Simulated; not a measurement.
# F_O in MgO (Fm-3m), charge −1, part 2 of 2

Aim: the structure, spin and electronic states of F_O in MgO (Fm-3m) with charge −1. The model is a cell of 54 host atoms with 1 O taken out and 1 F put in.

Plane-wave PAW DFT, r2SCAN; relaxation and single points of a defect supercell at fixed charge in a uniform background.

So far: Set-up; Relaxing the atoms, r2SCAN.

## Step 3: Levels and charges at this geometry

Level of this step: plane-wave PAW DFT, r2SCAN; single point of a charged defect supercell on the structure relaxed with r2SCAN; PAW set soft_1.

The relaxed structure is kept and the sampling changed to a 2×2×2 shifted mesh. This run also reports how far each state near the gap is spread.

The sampling is now a 2×2×2 shifted mesh.

The input, qm1.point/input.yaml:

```yaml
crystal:
  checkpoint: "../qm1.relax.run"
  host: checkpoint
total_charge: -1
basis:
  ecutwfc: 500
  xc_grid: 2
hamiltonian:
  xc: r2scan
  pseudopotentials: { kind: paw, paw: { folder: soft_1 } }
kpoints:
  mp_grid: { grid: [2, 2, 2], shift: [0.5, 0.5, 0.5] }
scf:
  occupations: { method: fermi_dirac, width: 0.01 }
  max_iter: 60
output:
  forces: true
  eigenvalues: true
  charged_corrections:
    epsilon: 3.24
    static_epsilon: 10.37
    defect_position: [0.5, 0.5, 0.5]
  eigenstates: { localisation: true }
  populations: true
  band_densities: [{ bands: [v1, v1] }, { bands: [c1, c1] }]
  write_density: true
  write_potential: true
  volumetric_format: npy
  elf: true
checkpoint:
  read: "../qm1.relax.run"
  write: "../qm1.point.run"
  compress: false
  write_wavefunctions: false
  write_every: 100000
```

On the command line:

```console
dft run input.yaml --threads 4 --pin off --max-ram 7536MiB --backend cpu --events-out ev --progress --plain --runs-dir out
```

Numbers of over 12 decimals in the logs are rounded to 6 here.

The log of the run:

```text
[...]
Warning: at least one further symmetry operation maps every atom of the structure, as the run holds it, onto an atom to within 2.62e-5 (fractional), and is not used: no operation is sought that the atoms, as the run holds them, miss by more than 2.00e-5, [...]
crystal.checkpoint: the structure is that of <dir>, a `relax` run, at its step 6: its result, under r2scan at a charge of -1 e; 54 atoms read, 0 with a starting moment; crystal.structure_sha256 for this input is
[...]
Crystal: 54 atoms, lattice volume = 502.776 Å³
Basis set: ecut = 500 eV, 12675 PW (Γ), exchange–correlation on 144×144×144 points (8 copies of the dense FFT grid, shifted against one another)
Bands: 271, of which v1, the nominal top of the filled ones, is band 217 counted from 1 (216 counted from 0)
Symmetry: 1 space group operations
[...]
k-points: 4 of 8 (time reversal used)
[...]
SCF iter   7: F=-67677.651695 eV  HF=-67677.651695 eV  |F-HF|=1.11e-9  |Δ(HF+E_count)|=   1.54e-8  Δρ=1.78e-6  dr2=1.20e-8  dr2_τ=1.70e-9  ethr=2.30e-11  ⟨swp⟩=13.2  Hψ=7234  notcnv=0
SCF 1 converged in 7 iterations: F = -67677.651695 eV  dr2 = 1.20e-8
[...]
SCF converged after 7 iterations
Free energy (F): -67677.651695 eV
[...]
Internal energy: -67677.651695 eV  (E = F + TS)
E sigma→0 (E₀):  -67677.651695 eV
Fermi energy:    14.811944 eV
[...]
--- Forces (eV/Å), atoms counted from 1 ---
  atom   1  Mg    -0.00086956    -0.00151336     0.00112167
  atom   2  O     -0.01043152    -0.01124538    -0.01172833
  [... 9 atoms left out ...]
  atom  12  O      0.12598431    -0.00099033    -0.12615956
  [... 11 atoms left out ...]
  atom  24  O     -0.00021086     0.12520158    -0.12574135
  [... 3 atoms left out ...]
  atom  28  F     -0.00011163     0.00007671    -0.00021740
  atom  29  Mg    -0.01279597    -0.01229785     0.13021083
  atom  30  O      0.09164090     0.09142692    -0.01370319
  [... 2 atoms left out ...]
  atom  33  Mg    -0.01286957     0.13075131    -0.01207233
  [... 1 atom left out ...]
  atom  35  Mg    -0.12971278     0.01256461     0.01308423
  [... 9 atoms left out ...]
  atom  45  Mg     0.12996473    -0.01274978    -0.01290020
  [... 1 atom left out ...]
  atom  47  Mg     0.01269027    -0.12979735     0.01254770
  [... 3 atoms left out ...]
  atom  51  Mg     0.01284694     0.01214411    -0.13000594
  [... 3 atoms left out ...]
  max |Σ_I F_I| component: 1.67e-2 eV/Å
--- Charged-cell corrections in eV (Makov–Payne, q = -1.000 e, ε = 3.240 of the electrons, 10.370 with the ions) ---
[...]
E_corr1          = +0.807157  (monopole, q²α_M/2εL)
  F Makov-Payne    = n/a  (the rows are of the electrons' constant alone; dft place-levels tells what screens the charge)
[...]
--- Band table (eV) ---
[...]
[... further k-points left out ...]
--- Löwdin populations: 54 sites ---
  site symbol       q [e]
     0     Mg      8.4509
     1      O      7.4404
  [... 9 atoms left out ...]
    11      O      7.4427
  [... 11 atoms left out ...]
    23      O      7.4427
  [... 3 atoms left out ...]
    27      F      7.7726
    28     Mg      8.5121
    29      O      7.4426
  [... 2 atoms left out ...]
    32     Mg      8.5122
  [... 1 atom left out ...]
    34     Mg      8.5121
  [... 9 atoms left out ...]
    44     Mg      8.5122
  [... 1 atom left out ...]
    46     Mg      8.5121
  [... 3 atoms left out ...]
    50     Mg      8.5121
  [... 3 atoms left out ...]
  spilling = 0.008704 (of n_electrons = 434.000000)
--- Band densities, each state counted as filled ---
  window                                       electrons  max residual (eV)  cut levels
  bands: [v1, v1]                               2.000000             2.1e-9           0
  bands: [c1, c1]                               2.000000             2.3e-4           0
```

Wall time 64 s (4 threads of Arm Neoverse V1, shared host); peak memory 3.4 GiB.

Reading the cycles: dr2 is the Hartree energy of the density residual (eV), the measure of convergence; HF is the Harris–Foulkes estimate of the energy, which meets the free energy F at convergence.

Under r2SCAN at a 2×2×2 shifted mesh the largest force component on this structure is 0.13 eV/Å, so it isn't at rest in these settings.

From eigenstates.tsv, first k-point; energies on the run's zero. The participation number counts the atoms that a state is spread over, of 54; bands count from 0.

| spin | band | energy (eV) | occupation | participation | largest share on | share |
| --- | --- | --- | --- | --- | --- | --- |
| both | 211 | 7.211 | 2.00 | 30.2 | O54 | 0.05 |
| both | 212 | 7.328 | 2.00 | 26.6 | O54 | 0.06 |
| both | 213 | 7.328 | 2.00 | 26.6 | O24 | 0.06 |
| both | 214 | 7.608 | 2.00 | 28.3 | O4 | 0.04 |
| both | 215 | 7.608 | 2.00 | 28.3 | O20 | 0.04 |
| both | 216 | 13.565 | 2.00 | 50.0 | F28 | 0.05 |
| both | 217 | 15.445 | 0.00 | 40.0 | F28 | 0.09 |
| both | 218 | 15.972 | 0.00 | 44.4 | F28 | 0.08 |
| both | 219 | 16.368 | 0.00 | 50.7 | O40 | 0.03 |
| both | 220 | 16.368 | 0.00 | 50.7 | O24 | 0.03 |
| both | 221 | 16.444 | 0.00 | 51.5 | O2 | 0.03 |

Under r2SCAN at the first k-point of a 2×2×2 shifted mesh, the highest filled state is spread over 50 of 54 atoms, and the lowest empty one, 1.88 eV above it, is spread over 40 of 54 atoms.

Valence electrons by atom (Löwdin), nearest atoms first, with the excess over far atoms of the same element, which can also hold differences between inequivalent host sites (the log counts sites from 0):

| atom | distance from the centre (Å) | electrons | excess |
| --- | --- | --- | --- |
| F28 | 0.00 | 7.773 | - |
| Mg47 | 2.19 | 8.512 | 0.045 |
| Mg35 | 2.19 | 8.512 | 0.045 |
| Mg29 | 2.19 | 8.512 | 0.045 |
| Mg51 | 2.19 | 8.512 | 0.045 |
| Mg45 | 2.19 | 8.512 | 0.045 |
| Mg33 | 2.20 | 8.512 | 0.045 |
| O24 | 2.96 | 7.443 | -0.001 |

Smooth density of the highest filled band in the ac plane at fractional y = 0.500, through the centre, with atoms of O and F within 0.45 Å of it.

Ten steps, logarithmic in the rise over the least value, from '0' (0.00 Å⁻³) to '9' (0.11 Å⁻³), each cell a mean:
```
3222222222223343321012333
3222012221022233310110233
2135521220255313311464123
2136872121268621220477402
2215885133158850221267511
2211564134324640122114410
2322011245543110123210001
2222233455555433222222222
2100234555445554321012333
3112124554222455420211233
3136642454167535532674133
3236873355279944542687423
3324785245458953553377523
3331353145543532554234412
3332100134554334555420002
2333221223455555554432222
2111223222123455542112222
2012112320133244431331122
2036521220277513322685112
2036761122168841221687402
2214763023136750221267512
3321342023322430122113322
3332100123333211223211122
3333221223333332222222233
```
Columns run along a (8.9 Å), rows up along c (8.9 Å). Atoms in or near the plane, at fractional coordinates: O at (0.17, 0.17), O at (0.17, 0.50), O at (0.17, 0.83), O at (0.50, 0.17), F at (0.50, 0.50), O at (0.50, 0.83), O at (0.83, 0.17), O at (0.83, 0.50), O at (0.83, 0.83).

Smooth density of the lowest empty band in the ac plane at fractional y = 0.500, through the centre, with atoms of O and F within 0.45 Å of it.

Values in units of 1e-2 Å⁻³, 13 rows by 16 columns, each cell a mean:
```
0.5 0.3 0.2 0.2 0.3 0.3 0.1 0.2 0.2 0.2 0.3 0.1 0.1 0.2 0.3 0.6
0.3 0.6 2.9 1.3 0.2 0.2 0.2 2.1 2.2 0.2 0.2 0.1 0.8 2.6 0.6 0.3
0.3 0.2 2.5 3.1 0.3 0.4 0.2 2.0 3.3 0.5 0.1 0.2 0.4 2.2 1.1 0.1
0.3 0.3 0.2 0.3 0.3 0.9 1.0 0.5 0.3 0.1 0.2 0.3 0.2 0.1 0.1 0.1
0.2 0.2 0.2 0.4 0.9 1.4 1.1 0.9 0.8 0.7 0.4 0.2 0.1 0.2 0.2 0.3
0.2 0.4 1.5 0.8 0.6 1.2 0.4 2.0 1.4 0.8 0.8 0.1 0.7 1.1 0.3 0.2
0.2 0.6 3.4 3.4 0.3 0.8 0.6 4.1 7.9 0.8 0.9 0.4 1.7 4.6 1.5 0.2
0.2 0.2 0.3 0.4 0.1 0.4 0.9 0.6 0.9 0.4 1.1 1.1 0.3 0.6 0.4 0.1
0.3 0.2 0.2 0.2 0.2 0.3 0.4 0.6 0.9 1.2 1.4 1.0 0.5 0.2 0.2 0.3
0.2 0.1 0.3 0.2 0.2 0.2 0.1 0.6 0.5 0.6 0.8 0.3 0.5 0.5 0.2 0.3
0.2 0.5 3.1 1.6 0.1 0.2 0.2 2.4 4.3 0.5 0.3 0.2 1.9 4.7 1.1 0.2
0.4 0.2 1.0 1.1 0.1 0.2 0.2 0.7 1.6 0.4 0.1 0.3 0.3 1.4 1.0 0.3
0.7 0.5 0.3 0.2 0.2 0.3 0.2 0.2 0.2 0.2 0.2 0.3 0.3 0.2 0.3 0.5
```
Columns run along a (8.9 Å), rows up along c (8.9 Å). Atoms in or near the plane, at fractional coordinates: O at (0.17, 0.17), O at (0.17, 0.50), O at (0.17, 0.83), O at (0.50, 0.17), F at (0.50, 0.50), O at (0.50, 0.83), O at (0.83, 0.17), O at (0.83, 0.50), O at (0.83, 0.83).

ELF in the ac plane at fractional y = 0.500, through the centre, with atoms of O and F within 0.45 Å of it. It is the smooth field of the valence electrons, not physical close to the nuclei.

Values, 13 rows by 16 columns, each cell a mean:
```
0.28 0.61 0.56 0.28 0.07 0.16 0.54 0.61 0.38 0.11 0.09 0.44 0.64 0.49 0.19 0.06
0.34 0.78 0.67 0.73 0.39 0.19 0.71 0.72 0.70 0.56 0.14 0.56 0.77 0.66 0.69 0.22
0.14 0.58 0.69 0.69 0.72 0.19 0.41 0.72 0.64 0.78 0.35 0.23 0.70 0.64 0.77 0.56
0.09 0.12 0.42 0.64 0.60 0.22 0.09 0.34 0.61 0.65 0.31 0.06 0.20 0.52 0.66 0.47
0.19 0.41 0.34 0.18 0.13 0.09 0.20 0.25 0.16 0.13 0.10 0.28 0.42 0.28 0.14 0.09
0.38 0.78 0.75 0.66 0.27 0.11 0.57 0.75 0.64 0.26 0.12 0.59 0.79 0.74 0.54 0.13
0.20 0.69 0.61 0.67 0.67 0.17 0.39 0.72 0.68 0.67 0.16 0.40 0.74 0.54 0.76 0.46
0.10 0.23 0.61 0.76 0.69 0.23 0.09 0.36 0.64 0.63 0.21 0.10 0.39 0.69 0.77 0.55
0.12 0.22 0.20 0.23 0.22 0.11 0.21 0.23 0.15 0.14 0.09 0.20 0.24 0.20 0.25 0.18
0.37 0.74 0.73 0.49 0.12 0.20 0.67 0.76 0.62 0.25 0.12 0.57 0.76 0.68 0.35 0.08
0.28 0.76 0.58 0.70 0.54 0.16 0.65 0.68 0.60 0.69 0.20 0.47 0.76 0.55 0.75 0.34
0.11 0.41 0.73 0.76 0.73 0.21 0.24 0.67 0.74 0.79 0.40 0.14 0.56 0.74 0.79 0.58
0.09 0.10 0.23 0.43 0.41 0.13 0.09 0.17 0.37 0.44 0.21 0.08 0.13 0.30 0.45 0.31
```
Columns run along a (8.9 Å), rows up along c (8.9 Å). Atoms in or near the plane, at fractional coordinates: O at (0.17, 0.17), O at (0.17, 0.50), O at (0.17, 0.83), O at (0.50, 0.17), F at (0.50, 0.50), O at (0.50, 0.83), O at (0.83, 0.17), O at (0.83, 0.50), O at (0.83, 0.83).

From the caveats of place-levels on the r2SCAN run of this state at a 2×2×2 shifted mesh, each cut to its opening words:

- charge −1: how wide its charge is, is not read beside other atoms or cores, and a band state would take no correction
- charge −1: a band-filling correction moves a carrier to the host's band edge, which changes its energy by -1.615 eV
- charge −1: its alignment with the host at atomic sites is doubtful: the cell is too small to show whether the defect's potential has decayed: take a larger one
- charge −1: the host's ions (past the first shell or, of a walk that freed a part, those that it held) aren't shown at rest: they stand up to 0.015 Å off their sites, 0.28 [...]

## Step 4: Results

* charge: −1
* total moment: none, the run has no spin polarisation
* energy gained in the first finished relaxation of this state as set up: 1.19 eV, from the randomly displaced start
* largest displacement from the ideal sites: 0.09 Å
* neighbours of F28: Mg 2.19, Mg 2.19, Mg 2.19, Mg 2.19, Mg 2.19, Mg 2.19 Å
* move of F28 off its site: 0.00 Å
* highest filled state at the first k-point: spread over 50 of 54 atoms
* lowest empty state at the first k-point: 1.88 eV above it, spread over 40 of 54 atoms

**Reading.** At charge −1 the cell relaxes by 1.19 eV from its start (a figure that depends in part on that start) in its first finished relaxation; after the last one (r2SCAN) atoms stand up to 0.09 Å from the ideal sites; at the first k-point the highest filled state is spread over 50 of 54 atoms and the lowest empty one lies 1.88 eV above it. place-levels (r2SCAN) holds charge −1 at 0 μB, and puts (0/−1) at 5.68 eV (with band filling) (no change of the lowest state) above the valence top, with a gap of 5.68 eV. The energy fell by 1.190 eV from the randomly displaced start; against the sites as typed, Mg29 ends farthest off, by 0.09 Å, once the mean shift is taken out. Against a neutral run at the same places, place-levels reads the difference in charge as wide (2.33 Å where it is widest against the cell, wide from 1.26 Å); the carrier so read can be that of either run. Under r2SCAN at a 2×2×2 shifted mesh, the place-levels run that reads this state adds a band-filling term of -1.61 eV, which it does where it finds carriers beyond a band edge of the host. What this leaves open: the images are only 8.9 Å apart; r2SCAN makes the gap too small and tends to spread out bound carriers; force components of up to 0.13 eV/Å remain in a run at the final settings.

[Logs are printed without paths, hosts, clocks, repeated set-up lines and the standing remarks that a program may print on its own settings, such as how far it seeks lower states.]

[Hosts, paths, dates, database ids (printed as entryN), source tags and the programs' standing remarks are cut or masked in the printed files.]

[A defect's name tells the site on which it was built; relaxed atoms can leave that site.]

[For some hosts the program warned that the k-mesh of the response run may be too coarse for force constants and the static dielectric constant; such warnings are not shown here.]
